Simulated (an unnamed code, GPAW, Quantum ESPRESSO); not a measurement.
**Monolayer T-TiS2: surface electronic structure**

Aim: the bands that angle-resolved photoemission would see on monolayer T-TiS2, and the vacuum level.

Program: unnamed code, Quantum ESPRESSO 7.5 and GPAW 26.7.0. Level of theory: DFT, LDA, plane-wave PAW, default files, scalar-relativistic, in the first sound run; inputs show where later runs differ. Results are calculated unless marked as measured.

### 1. Set-up

Symmetry: P3m1, No. 156, trigonal system. The conventional cell has a = 3.426 Å, b = 3.426 Å, c = 18.052 Å, α = 90.00°, β = 90.00°, γ = 120.00°. Ti has 6 S at 2.42 to 2.43 Å nearest. Ti has 6 S at 2.42 Å nearest. S has 3 Ti at 2.42 Å nearest. Nearest to S lie 3 Ti at 2.42 Å. Nearest to S lie 3 Ti at 2.43 Å. Farther neighbours and most contacts between anions are not listed.

### 2. The crystal that the slab is cut from

The crystal itself, as given and without relaxation, is the reference for what the surface changes.

input.yaml

```yaml
crystal:
  lattice:
    - [3.4257416928, 0.0, 0.0]
    - [-1.7128708464, 2.9667793328, 0.0]
    - [0.0, 0.0, 18.051764491]
  atoms:
    - { symbol: Ti, position: [0.3333333333, 0.6666666667, 0.16314089] }
    - { symbol: Ti, position: [0.3333333333, 0.6666666667, 0.83708163] }
    - { symbol: Ti, position: [0.3333333333, 0.6666666667, 0.49978761] }
    - { symbol: S, position: [0.0, 0.0, 0.42209439] }
    - { symbol: S, position: [0.0, 0.0, 0.08559468] }
    - { symbol: S, position: [0.0, 0.0, 0.75928381] }
    - { symbol: S, position: [0.6666666667, 0.3333333333, 0.24087946] }
    - { symbol: S, position: [0.6666666667, 0.3333333333, 0.91468248] }
    - { symbol: S, position: [0.6666666667, 0.3333333333, 0.57745504] }
kpoints:
  mp_grid: { grid: [12, 12, 4] }
scf:
  occupations: { method: fermi_dirac, width: 0.05 }
  n_extra_bands: 12
hamiltonian:
  xc: lda
  pseudopotentials: { kind: paw }
output:
  forces: true
  stress: true
  efg: { contact_densities: true }
  dos:
    projected: true
    de: 0.05
    e_range: [-30, 12]
    nscf_kmesh: { grid: [18, 18, 4] }
```

Started as:

```
$ dft run input.yaml --threads 4 --pin off --max-ram 12288MiB --backend cpu --events-out ev --progress --plain --runs-dir out
```

Numbers of over 12 decimals in the logs are rounded to 6 here.

The program printed:

```text
scf.n_extra_bands = 12 over 36 filled bands (N_el = 72.0): the run solves 48 bands
Engine: dft, x86_64-unknown-linux-gnu
Pseudopotentials: kind: paw
Pseudopotential: Ti, paw, valence charge 12, recommended cutoff 420 eV (normal), Ti.paw
Pseudopotential: S, paw, valence charge 6, recommended cutoff 420 eV (normal), S.paw
Functional definition: SPW92
  exchange = slater_x
  correlation = pw_c
Crystal: 9 atoms, lattice volume = 183.468 Å³
Basis set: ecut = 420 eV, 3577 PW (Γ)
Bands: 48, of which v1, the nominal top of the filled ones, is band 36 counted from 1 (35 counted from 0)
Symmetry: 6 space group operations
Space group: P3m1 (ITA 156), of the structure as read, at distance tolerance 5.7e-5 Å
k-points: 69 of 576 (time reversal used)
Non-local potential: Ti, projectors of the file, l = 0: 3, l = 1: 2, l = 2: 3, l = 3: 1
Non-local potential: S, projectors of the file, l = 0: 2, l = 1: 2, l = 2: 2
PAW form: soft (Blöchl's): semilocal exchange-correlation on the pseudo side does not see the compensation charge
PAW frozen core: Ti, regenerated for the run's functional, and the local potential with it (the file was generated under x = pbe(κ = 0.804, μ = 0.219515), c = pbe(β = 0.066725))
PAW frozen core: S, regenerated for the run's functional, and the local potential with it (the file was generated under x = pbe(κ = 0.804, μ = 0.219515), c = pbe(β = 0.066725))
PAW one-centre angular grid: Ti, 590 points (default); XC on 64 Gauss nodes
PAW one-centre angular grid: S, 110 points (default); XC on 64 Gauss nodes
Initial density: superposition of atomic densities (neutral atoms: chi_scale 0, normalization atom), corrected by the library's trained network
Initial wavefunctions: pseudopotential atomic-orbital guess
Functional: x = slater, c = lda
SCF iter   1: F=—  HF=-12580.101372 eV  |F-HF|=—  |Δ(HF+E_count)|=         —  Δρ=6.55e-3  dr2=1.20e-1  ethr=1.77e-3  ⟨swp⟩=6.8  Hψ=13502  notcnv=0  defer=2
preconditioner: auto → LDOS  [metal: Δε(μ)=0.019 eV  Ē_g=6.825 eV  σ=0.050 eV  W_gap=0.09  n_scr=42 (ndim 8)  ℏωp=19.0 eV  f_vac=0.028  D(μ)=1.18/eV (n_scr^D=6)  β→1.0]
SCF iter   2: F=—  HF=-12580.152207 eV  |F-HF|=—  |Δ(HF+E_count)|=   5.08e-2  Δρ=1.13e-2  dr2=5.59e-1  ethr=1.67e-4  ⟨swp⟩=3.0  Hψ=6316  notcnv=0  defer=164
SCF iter   3: F=—  HF=-12580.097748 eV  |F-HF|=—  |Δ(HF+E_count)|=   5.45e-2  Δρ=5.68e-3  dr2=1.24e-1  ethr=1.67e-4  ⟨swp⟩=3.4  Hψ=6132  notcnv=0  defer=164
SCF iter   4: F=—  HF=-12580.084367 eV  |F-HF|=—  |Δ(HF+E_count)|=   1.34e-2  Δρ=1.30e-3  dr2=7.68e-3  ethr=1.67e-4  ⟨swp⟩=2.3  Hψ=4544  notcnv=0  defer=164
SCF iter   5: F=—  HF=-12580.083439 eV  |F-HF|=—  |Δ(HF+E_count)|=   9.28e-4  Δρ=2.06e-4  dr2=1.67e-4  ethr=1.07e-5  ⟨swp⟩=2.0  Hψ=3886  notcnv=0  defer=164
SCF iter   6: F=—  HF=-12580.083420 eV  |F-HF|=—  |Δ(HF+E_count)|=   1.87e-5  Δρ=3.85e-5  dr2=9.04e-6  ethr=2.31e-7  ⟨swp⟩=2.0  Hψ=4370  notcnv=0  defer=164
SCF iter   7: F=—  HF=-12580.083257 eV  |F-HF|=—  |Δ(HF+E_count)|=   1.63e-4  Δρ=1.82e-5  dr2=9.09e-7  ethr=1.26e-8  ⟨swp⟩=2.1  Hψ=4425  notcnv=0  defer=164
SCF iter   8: F=—  HF=-12580.083257 eV  |F-HF|=—  |Δ(HF+E_count)|=   9.48e-8  Δρ=5.91e-6  dr2=1.50e-7  ethr=1.26e-9  ⟨swp⟩=2.0  Hψ=4260  notcnv=0  defer=164
SCF iter   9: F=-12580.083257 eV  HF=-12580.083257 eV  |F-HF|=4.43e-9  |Δ(HF+E_count)|=   1.19e-8  Δρ=1.46e-6  dr2=5.12e-9  ethr=1.39e-10  ⟨swp⟩=8.3  Hψ=11453  notcnv=0
SCF 1 converged in 9 iterations: F = -12580.083257 eV  dr2 = 5.12e-9
  greatest PAW one-centre occupation: 0.999 electrons in one spin orbital (limit 2), on the Ti atom at site 2 (counted from 0), in its partial waves of l = 0
NSCF: frozen V_eff on 138 k-points
SCF converged after 9 iterations
Free energy (F): -12580.083257 eV
Harris-Foulkes:  -12580.083257 eV  (|F-HF|=4.43e-9)
Internal energy: -12580.073542 eV  (E = F + TS)
E sigma→0 (E₀):  -12580.078400 eV
Entropy (-TS):   -0.009715 eV (-1.079 meV/atom)
Fermi energy:    6.673373 eV
--- Per-component energies (eV) ---
  E_band       = -713.054585
  E_kinetic    = 1453.947912
  E_local      = -5298.074857  (includes V_loc(G=0)·N_el)
  E_nonlocal   = 205.707727
  E_hartree    = 2179.037547
  E_xc         = -867.885367
  E_vxc        = -891.716629  (∫ρ·V_xc dr)
  E_paw        = -6405.348978  (= ΣΔE_a)
  E_vpaw       = -540.990550  (= ΣTr[D̂ρ^β])
  E_aug_tail   = 0.000335  (compensation charges beyond the density's cutoff)
  E_ewald      = -3849.354897
  E_core_change = 1.897036  (= ΣΔE_core)
  E_smearing   = -0.009715  (= −TS)
  E_closure    = 0.000000  (closes the sum)
  Σ components = -12580.083257   (vs F -12580.083257, Δ=0.00e0)
--- Forces (eV/Å), atoms counted from 1 ---
  atom   1  Ti     0.00000000    -0.00000000     0.02201100
  atom   2  Ti    -0.00000000     0.00000000    -0.02214770
  atom   3  Ti    -0.00000000     0.00000000    -0.00300062
  atom   4  S      0.00000000    -0.00000000     0.26226237
  atom   5  S      0.00000000    -0.00000000     0.23579546
  atom   6  S      0.00000000    -0.00000000     0.27293357
  atom   7  S     -0.00000000     0.00000000    -0.26039745
  atom   8  S     -0.00000000     0.00000000    -0.24759562
  atom   9  S     -0.00000000     0.00000000    -0.25986149
  max |Σ_I F_I| component: 4.78e-7 eV/Å
--- Stress (GPa, compression-positive) ---
       -6.289493      -0.000000       0.000000
       -0.000000      -6.289493      -0.000000
        0.000000      -0.000000      -3.967065
  P = ⅓ Tr σ = -5.5154 GPa (-55.154 kbar)
--- PAW observables at the nuclei: V_zz in 10²¹ V/m², potentials from the cell's mean, atoms counted from 1 ---
  atom   1  Ti V_zz =    -2.043289   η = 0.0000   by run symmetry: allowed
            electrostatic potential = -2524.026559 V   contact ρ = 56420.593540 e/Å³
  atom   2  Ti V_zz =    -2.047367   η = 0.0000   by run symmetry: allowed
            electrostatic potential = -2524.024960 V   contact ρ = 56420.587868 e/Å³
  atom   3  Ti V_zz =    -2.042590   η = 0.0000   by run symmetry: allowed
            electrostatic potential = -2524.021720 V   contact ρ = 56420.614797 e/Å³
  atom   4  S  V_zz =    -1.878909   η = 0.0000   by run symmetry: allowed
            electrostatic potential = -1633.098997 V   contact ρ = 19606.384726 e/Å³
  atom   5  S  V_zz =    -1.669320   η = 0.0000   by run symmetry: allowed
            electrostatic potential = -1633.084295 V   contact ρ = 19606.380728 e/Å³
  atom   6  S  V_zz =    -1.894982   η = 0.0000   by run symmetry: allowed
            electrostatic potential = -1633.102814 V   contact ρ = 19606.397640 e/Å³
  atom   7  S  V_zz =    -1.885219   η = 0.0000   by run symmetry: allowed
            electrostatic potential = -1633.103151 V   contact ρ = 19606.388668 e/Å³
  atom   8  S  V_zz =    -1.668579   η = 0.0000   by run symmetry: allowed
            electrostatic potential = -1633.083297 V   contact ρ = 19606.390482 e/Å³
  atom   9  S  V_zz =    -1.883370   η = 0.0000   by run symmetry: allowed
            electrostatic potential = -1633.099312 V   contact ρ = 19606.379167 e/Å³
--- Band table (eV; the first three rows and the last of 69) ---
  k-point 0: bands = [... 32 lower, 6.6987, 6.6987, 6.7535, 6.7535, 7.0934, 7.0934, 7.0939, 7.0939, ... 8 higher]
  k-point 1: bands = [... 32 lower, 6.7124, 6.7124, 6.7480, 6.7480, 7.0919, 7.0919, 7.0957, 7.0957, ... 8 higher]
  k-point 2: bands = [... 32 lower, 6.7289, 6.7289, 6.7364, 6.7364, 7.0913, 7.0913, 7.0970, 7.0970, ... 8 higher]
  k-point 68: bands = [... 32 lower, 4.2941, 4.2942, 4.4888, 4.4888, 7.7188, 7.7198, 7.7305, 8.1607, ... 8 higher]
```

Elapsed: 24 s, on 4 threads of Intel Xeon Platinum 8488C (Sapphire Rapids), shared host; peak memory 0.99 GiB.

Numbers from this step:

```
free energy                                    : -12580.0833 eV
energy at zero smearing                        : -12580.0784 eV
smearing term TS                               : 0.009715 eV
Fermi energy                                   : 6.673 eV
symmetry operations                            : 6
pressure                                       : -5.515 GPa
zero of energy                                 : Fermi level
share of occupied states in no projected shell : 0.0093 of the occupied states in the window
DOS at the Fermi level                         : 0.3351 states/eV/cell
```

The DOS has structure finer than the step of the table below, so its rows give means over 0.5 eV, whole bins alone (the curve runs from -15.0 to 2.58 eV). Peaks (eV: height): total -11.82: 23.4, -2.73: 31.2, 1.48: 30.3, 1.77: 22.7; S 3p -4.03: 10.0, -2.73: 19.7, -1.43: 8.50, 1.48: 4.26; Ti 3d -2.73: 10.7, 0.68: 10.3, 1.48: 25.7, 1.77: 18.7; S 3s -11.82: 20.8; Ti 4s -13.22: 0.763, -4.42: 0.537, 0.68: 0.116, 1.77: 0.461.

* holds the states left over by the projection beside any projected weight of its own. DOS against E, zero at the Fermi level; means over each step; values in states/eV/cell:

```tsv
E (eV)	total	S 3p	Ti 3d	S 3s	Ti 4s	Ti 4p*
-14.0	0	0	0	0	0	0
-13.5	0.695	0.00922	6.2e-4	0.401	0.282	9.9e-4
-13.0	2.17	0.0497	0.00772	1.38	0.721	0.00961
-12.5	3.16	0.0903	0.0604	2.38	0.607	0.0222
-12.0	14.8	0.205	1.11	12.9	0.389	0.0981
-11.5	3.20	0.0364	0.237	2.89	0.0103	0.0273
-11.0	0	0	0	0	0	0
-10.5	0	0	0	0	0	0
-10.0	0	0	0	0	0	0
-9.5	0	0	0	0	0	0
-9.0	0	0	0	0	0	0
-8.5	0	0	0	0	0	0
-8.0	0	0	0	0	0	0
-7.5	0	0	0	0	0	0
-7.0	0	0	0	0	0	0
-6.5	0	0	0	0	0	0
-6.0	0	0	0	0	0	0
-5.5	0.0188	0.0125	0.00346	1.7e-4	0.00254	1.4e-4
-5.0	2.86	1.94	0.524	0.0537	0.320	0.0287
-4.5	6.39	4.56	1.18	0.156	0.399	0.0877
-4.0	10.3	7.88	1.64	0.258	0.277	0.193
-3.5	5.58	3.86	1.20	0.211	0.218	0.0951
-3.0	9.90	6.65	2.84	0.137	0.116	0.157
-2.5	13.7	8.95	4.23	0.243	0.0819	0.187
-2.0	7.19	5.66	1.16	0.187	0.0629	0.132
-1.5	8.65	7.18	1.13	0.136	0.0354	0.167
-1.0	4.88	4.05	0.695	0.0510	0.0108	0.0761
-0.5	2.22	1.85	0.325	0.0144	0.00355	0.0287
0.0	1.21	0.449	0.710	0.0162	0.00865	0.0289
0.5	7.43	1.23	5.86	0.103	0.0750	0.171
1.0	5.61	1.12	4.34	0.0200	0.0312	0.105
1.5	16.0	2.74	12.9	0.0353	0.103	0.167
2.0	6.10	1.05	4.89	0.0136	0.105	0.0452
```

This run's widths, added to any smearing of the DOS itself: Gaussian 0.6 eV, Lorentzian 0.05 eV. The intensity by binding energy, zero at the Fermi level; values in % of the maximum within 13 eV:

```tsv
binding energy (eV)	21.2 eV	100 eV	150 eV	1486.7 eV	5950 eV
-1	0.193	0.183	0.196	0.0727	0.0273
0	3.71	3.38	3.70	1.34	0.403
1	30.7	27.9	30.7	11.5	3.64
2	47.3	44.6	47.9	17.5	6.25
3	73.6	73.1	73.7	21.4	7.03
4	54.2	51.1	55.1	20.9	8.10
5	16.7	16.1	17.0	6.43	2.80
6	0.354	0.351	0.372	0.151	0.0727
7	0.138	0.148	0.158	0.0800	0.0496
8	0.0802	0.102	0.111	0.0767	0.0592
9	0.0534	0.0964	0.108	0.106	0.0944
10	0.0384	0.144	0.166	0.220	0.212
11	-	1.10	1.29	2.03	2.03
12	-	50.1	59.4	95.0	95.0
13	-	6.28	7.97	14.8	15.3
14	-	0.254	0.314	0.549	0.562
15	-	0.0625	0.0738	0.107	0.106
```

Maxima picked by a test of local sharpness, so broad peaks and shoulders can be missing; peaks within 0.45 eV of a curve's cut are left out. Valence peaks, by row:

```tsv
photon energy (eV)	binding energy (eV)	height (% of the maximum within 13 eV)	main shell	its share (%)
21.2	4.1	55.67	S 3p	65.21
21.2	2.7	100	Ti 3d	52.58
21.2	1.6	47.68	S 3p	71.41
100	11.9	53.18	S 3s	74.14
100	4.1	52.5	S 3p	55.14
100	2.7	100	Ti 3d	61.32
100	1.6	43.61	S 3p	62.27
150	11.9	62.85	S 3s	80.96
150	4.1	56.5	S 3p	63.96
150	2.7	100	Ti 3d	51.67
150	1.6	48.04	S 3p	70.55
1487	11.9	100	S 3s	98.15
1487	4.1	21.32	S 3p	79.85
1487	2.7	28.28	S 3p	78.49
1487	1.6	18.46	S 3p	86.52
5950	11.9	100	S 3s	98.98
5950	4.05	8.175	S 3p	60.06
5950	2.65	9.138	S 3p	69.95
```

Recipe: projected DOS times atomic cross section and asymmetry factor (unpolarised light, 54.7° from the beam), occupied states only, Fermi edge at 300 K, a Lorentzian width of 0.05 eV growing by 0 eV per eV of binding energy, and a resolution of 0.6 eV. Curves are cut 10 eV under the photon energy, above any shell that the free atom's threshold puts out of reach, or at the lower edge of the window: 10.8 eV at 21.2 eV, 15.1 eV at 100 eV, 15.1 eV at 150 eV, 15.1 eV at 1486.7 eV and 15.1 eV at 5950 eV. Matrix elements of the solid and inelastic losses aren't modelled, nor non-dipole terms, which matter above 3 keV.

Share of each shell in the spectrum's area (%), by photon energy:

```tsv
shell	21.2 eV	100 eV	150 eV	1486.7 eV	5950 eV
Ti 4s	0.1	0.5	0.6	2.2	4.0
Ti 3d	40.0	43.5	34.0	4.1	0.5
S 3s	0.0	15.0	18.0	56.9	80.5
S 3p	59.8	40.9	47.4	36.7	14.9
```

Cross sections used, in Mb an electron:

```tsv
shell	21.2 eV	100 eV	150 eV	1486.7 eV	5950 eV
Ti 4s	0.081	0.022	0.013	2.3e-4	1.0e-5
Ti 3d	2.5	0.44	0.16	9.2e-5	3.0e-7
S 3s	-	0.12	0.067	9.8e-4	3.4e-5
S 3p	1.1	0.13	0.071	2.5e-4	2.5e-6
```

At this lattice the functional leaves a pressure of -5.5 GPa, which narrows the bands against the functional's own equilibrium. At the Fermi level the DOS is 0.34 states/eV a cell, a small value.

(Part 1 of 8 ends here.)

[Logs are printed without paths, hosts, clocks, repeated set-up lines and the standing remarks that a program may print on its own settings, such as how far it seeks lower states.]

[Hosts, paths, dates, database ids (printed as entryN), source tags and the programs' standing remarks are cut or masked in the printed files.]

[Maps of the electrostatic potential energy from the unnamed code leave out the sawtooth potential of an applied field or a dipole correction, so their vacuum need not be flat; work functions include it.]
